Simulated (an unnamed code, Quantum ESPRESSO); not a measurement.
SrTl, space group Pm-3m: phonon branches.

Level of theory: DFT LDA, scalar-relativistic, plane waves, norm-conserving pseudopotentials of its library (PseudoDojo's, some remade), in the unnamed code. Run with cutoff 925.187 eV, 8×8×8 k-mesh, Gaussian occupations, smearing width 0.27211 eV, 2×2×2 q-mesh, PseudoDojo norm-conserving pseudopotentials potentials. The program's warnings: cutoff below recommended.

The database entry behind the starting cell is an old determination (1933), so it need not match the best structure at ambient conditions.

No LO-TO term. Phonon branches along the path, in cm⁻¹:

| point | branch 1 | branch 2 | branch 3 | branch 4 | branch 5 | branch 6 |
| --- | --- | --- | --- | --- | --- | --- |
| Γ | 0 | 0 | 0 | 98 | 98 | 98 |
| halfway | 36 | 36 | 36 | 94 | 94 | 106 |
| X | 43 | 56 | 56 | 86 | 86 | 115 |
| halfway | 25 | 38 | 56 | 79 | 108 | 120 |
| M | 7 | 7 | 57 | 71 | 123 | 123 |
| halfway | 14 | 45 | 50 | 88 | 101 | 112 |
| Γ | 0 | 0 | 0 | 98 | 98 | 98 |
| halfway | 34 | 34 | 44 | 102 | 106 | 106 |
| R | 39 | 39 | 39 | 112 | 112 | 112 |
| halfway | 21 | 37 | 50 | 98 | 105 | 119 |
| X | 43 | 56 | 56 | 86 | 86 | 115 |
| jump to R | 39 | 39 | 39 | 112 | 112 | 112 |
| halfway | 26 | 26 | 49 | 94 | 118 | 118 |
| M | 7 | 7 | 57 | 71 | 123 | 123 |

The phonon branches as a text plot (rows in cm⁻¹):

```
    121 |          ********                        ****      ****
    116 |      ****  *    ***                   ***    *** **
    111 |     *     *      * *            *********       *
    105 |   **     *        * *        ***       ****      *
    100 |***                   ******** *          ****     *
     95 | ***     *          ****  *** *             *       *
     90 |    **  *           *        *               **
     85 |      ****         *                          ***    *
     80 |          *       *
     75 |           **   **                                    *
     69 |             ***                                       *
     64 |
     59 |           *****                                       *
     54 |      *****     ***                         *****    **
     49 |     *   *         **        **           **       **
     44 |    ****  *        * *      *  *        **   * ** *
     39 |   **   **        * * *         ********   ** *  *
     33 |   *       *     *   *     *   * ****  ****       *
     28 |  *       * *         *      **          *         **
     23 |  *        *    *      *    *             ****
     18 |            *          *  *                          *
     13 | *           * * ****** *  *                          *
      8 |*             ***      ** *                            *
      3 |                        **
         Γ      X      M          Γ            R        X|R     M
```

Q: Read off the main features.

On this path the spectrum ends at 123 cm⁻¹ (at M). No branch goes imaginary on this path. With 2 atoms in the cell there are 6 branches, three of them acoustic and zero at Γ. The masses differ by a factor of 2.3 (Tl against Sr): the 3 top branches, three for each Sr, split off, and on this path no mode lies between 57 and 71 cm⁻¹.

Cost of the run (unnamed code, DFPT phonons and electron-phonon coupling, LDA, SrTl, 2 atoms, k-mesh 8×8×8, cutoff 925.2 eV, q-mesh 2×2×2): 79 s of wall time on 4 threads of Arm Neoverse V2, shared host.

[Host names and launcher messages were left out of these logs when they were recorded.]

[Logs are printed without paths, hosts, clocks, repeated set-up lines and the standing remarks that a program may print on its own settings, such as how far it seeks lower states.]

[Hosts, paths, dates, database ids (printed as entryN), source tags and the programs' standing remarks are cut or masked in the printed files.]

[This study's Quantum ESPRESSO runs used version 7.5.]
